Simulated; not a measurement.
Planning a GW calculation on CsSnBr3 (Pm-3m).

Symmetry: Pm-3m, No. 221, cubic system. Conventional cell: a = 5.839 Å, b = 5.839 Å, c = 5.839 Å, α = 90.00°, β = 90.00°, γ = 90.00°. Nearest to Cs lie 12 Br at 4.13 Å. Nearest to Sn lie 6 Br at 2.92 Å. Br has 2 Sn at 2.92 Å and 4 Cs at 4.13 Å nearest. Farther neighbours and most contacts between anions are not listed.

```yaml
crystal:
  lattice:
    - [5.83901, 0.00000, 0.00000]
    - [0.00000, 5.83901, 0.00000]
    - [0.00000, 0.00000, 5.83901]
  atoms:
    - { symbol: Cs, position: [0.00000, 0.00000, 0.00000] }
    - { symbol: Sn, position: [0.50000, 0.50000, 0.50000] }
    - { symbol: Br, position: [0.50000, 0.00000, 0.50000] }
    - { symbol: Br, position: [0.50000, 0.50000, 0.00000] }
    - { symbol: Br, position: [0.00000, 0.50000, 0.50000] }
```

The cell and positions are those that the Materials Project relaxed with its own functionals (PBE, PBE+U or r2SCAN), kept fixed. Spin-orbit coupling is left out unless a run names it. PAW set soft_2, made with PBE.

Runs so far (start PBE, default PAW files, 4×4×4 mesh). Times are wall times on 1 × NVIDIA H100 80GB HBM3 (shared by 6 runs) with 3 threads of AMD EPYC 7R13 (Zen 3), shared host, good to a factor of about two.

```
bands summed  cutoff (eV)  gap on the mesh (eV)   time
         201           54                 0.805  7.2 s
         529          108                 1.007   14 s
```

Q: What should the next rung give, with 1113 bands and screening to 180 eV, and where is the limit?

The error falls about as one over the bands when the cutoff rises with them. A line through the two highest rungs given predicts 1.071 eV; the run gave 1.135 eV, a miss of 0.064 eV, so the law fails here: the steps don't follow it yet. The two highest rungs put the limit near 1.252 eV, the pair below near 1.130 eV; neither can be trusted until a further rung is run.

Gaps are over the mesh's points; an edge off the mesh would be missed. Limits: not at the basis limit; no spin-orbit coupling; coarse k mesh.

[Paths, hosts, dates, memory and timing lines, banners, echoed tables and standing remarks are left out of the program output.]

[Logs are printed without paths, hosts, clocks, repeated set-up lines and the standing remarks that a program may print on its own settings, such as how far it seeks lower states.]

[Runs of the session that timed out or met a known fault of the program may be left out.]

[Cells called generated may have been cut or substituted from an entry of the Crystallography Open Database or the Materials Project.]

[Hosts, paths, dates, database ids (printed as entryN), source tags and the programs' standing remarks are cut or masked in the printed files.]
